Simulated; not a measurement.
**MnB4 (Pnnm) as a reference phase**

Symmetry: Pnnm, No. 58, orthorhombic system. The conventional cell has a = 4.598 Å, b = 5.334 Å, c = 2.937 Å, α = 90.00°, β = 90.00°, γ = 90.00°. Mn has 12 B at 2.00 to 2.24 Å nearest. B has 5 B at 1.71 to 2.06 Å and 3 Mn at 2.11 to 2.24 Å nearest. Nearest to B lie 4 B at 1.71 to 1.87 Å and 3 Mn at 2.00 to 2.14 Å. Farther neighbours are not listed.

```xyz
10
Lattice="4.5981 0.0000 0.0000 0.0000 5.3345 0.0000 0.0000 0.0000 2.9365" Properties=species:S:1:pos:R:3 pbc="T T T"
Mn    2.2991    2.6672    1.4683
Mn    0.0000    0.0000    0.0000
B     3.0603    4.6373    1.4683
B     1.5378    0.6972    1.4683
B     0.7612    3.3644    0.0000
B     3.8369    1.9701    0.0000
B     3.3816    0.9815    1.4683
B     1.2165    4.3530    1.4683
B     1.0825    1.6857    0.0000
B     3.5156    3.6488    0.0000
```

* method: plane-wave PAW DFT, r2SCAN; relaxation of a reference phase for chemical potentials; PAW set soft_1
* program: unnamed code
* settings: cutoff 500 eV, 9×7×13 k-mesh, smearing width 0.05 eV, PAW set soft 1, starting moments 4 4 0 0 0 0 0 0 0 0 μB
* cost: 1 run, 3.8 min in all on 4 threads of Arm Neoverse V1, shared host (the runs of this entry)
* notes: In doubt: warnings of the run leave room for a lower electronic state, so energies may not be the lowest and differences between runs may mislead. The run is spin-polarised, with a total moment of 1.33 μB a cell (absolute 1.63). The program’s warnings: other magnetic order.
* formation energy from Mn (gamma-Mn, layered antiferromagnet) and B (alpha-rhombohedral (B12)): -0.234 eV/atom
* volume per atom, start and end: 7.19 and 7.20 Å³
* cell vectors at the end, lengths: 4.598, 5.334, 2.937 Å
* total moment per atom: 0.13 μB

The energy per atom is on the program's own zero and has a meaning only in differences between runs alike. One magnetic start was tried, so a lower magnetic order may exist.

[Logs are printed without paths, hosts, clocks, repeated set-up lines and the standing remarks that a program may print on its own settings, such as how far it seeks lower states.]

[Hosts, paths, dates, database ids (printed as entryN), source tags and the programs' standing remarks are cut or masked in the printed files.]
